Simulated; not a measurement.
Computed results, one entry a study.

```
Tc of LaSi3Rh (I4mm) from its phonons
1.0
    -2.11946    2.11946    4.89670
     2.11946   -2.11946    4.89670
     2.11946    2.11946   -4.89670
La Si Rh
1 3 1
Direct
  0.99988 0.99988 0.00000
  0.41199 0.41199 0.00000
  0.26207 0.76207 0.50000
  0.76207 0.26207 0.50000
  0.65399 0.65399 0.00000
# method: DFT PBEsol, scalar-relativistic, plane waves, PAW
# program: unnamed code
# settings of one run: cutoff 420 eV, 12×12×12 k-mesh, Methfessel-Paxton occupations, smearing width 0.2 eV, 20×20×20 scattering mesh, 4×4×4 q-mesh
# cost: 5 runs, 7.5 min in all on 1 × NVIDIA GB200 with 16 threads of Arm Neoverse V2, shared host (the runs of this entry)
# notes: The program’s warnings: phonon interpolation lacks quadrupole term. By the run’s own test λ is not converged in the fine mesh: it moves by 4 % between the two finest, and by up to 10 % in the other runs. The run’s transport test calls it not converged in the mesh; ρ(300 K) moves by 3 % in the component that moves most. μ* is a typed number, phonons are harmonic, and spin fluctuations are left out; at μ* = 0.13 McMillan’s formula turns 1 % in λ into about 6.0 % in Tc.
# meshes: q 4×4×4, k 12×12×12, scattering 20×20×20
# coupling constant λ: 0.456
# log mean phonon energy ħω_log: 21.8 meV
# Allen–Dynes Tc at μ* = 0.1: 2.1 K
# Allen–Dynes Tc at μ* = 0.13: 1.13 K
# anisotropic Eliashberg Tc at μ* = 0.1: 2.01 K
# anisotropic Eliashberg Tc at μ* = 0.13: 1.08 K
```

```
BaAs2Pd2 (P4/mmm): Migdal–Eliashberg transition temperature
1.0
     4.32370    0.00000    0.00000
     0.00000    4.32370    0.00000
     0.00000    0.00000    5.63582
Ba As Pd
1 2 2
Direct
  0.00000 0.00000 0.00000
  0.50000 0.50000 0.73948
  0.50000 0.50000 0.26052
  0.50000 0.00000 0.50000
  0.00000 0.50000 0.50000
# method: DFT PBEsol, scalar-relativistic, plane waves, PAW
# program: unnamed code
# settings of one run: cutoff 420 eV, 9×9×6 k-mesh, Methfessel-Paxton occupations, smearing width 0.2 eV, 12×12×12 scattering mesh, 3×3×2 q-mesh
# cost: 5 runs, 2.2 min in all on 1 × NVIDIA GB200 with 16 threads of Arm Neoverse V2, shared host (the runs of this entry)
# notes: The program’s warnings: phonon interpolation lacks quadrupole term. The resistivity is not converged: the component that moves most changes by 27 % between the two finest meshes at 300 K. By the run’s own test λ is not converged in the fine mesh: it moves by 7 % between the two finest. The run’s transport test calls it not converged in the mesh; ρ(300 K) moves by 27 % in the component that moves most. μ* is a typed number, phonons are harmonic, and spin fluctuations are left out; at μ* = 0.13 McMillan’s formula turns 1 % in λ into about 3.0 % in Tc.
# meshes: q 3×3×2, k 9×9×6, scattering 12×12×12
# coupling constant λ: 0.683
# log mean phonon energy ħω_log: 9.23 meV
# Allen–Dynes Tc at μ* = 0.1: 3.64 K
# Allen–Dynes Tc at μ* = 0.13: 2.75 K
# anisotropic Eliashberg Tc at μ* = 0.1: 3.86 K
# anisotropic Eliashberg Tc at μ* = 0.13: 2.99 K
```

[Logs are printed without paths, hosts, clocks, repeated set-up lines and the standing remarks that a program may print on its own settings, such as how far it seeks lower states.]

[Hosts, paths, dates, database ids (printed as entryN), source tags and the programs' standing remarks are cut or masked in the printed files.]
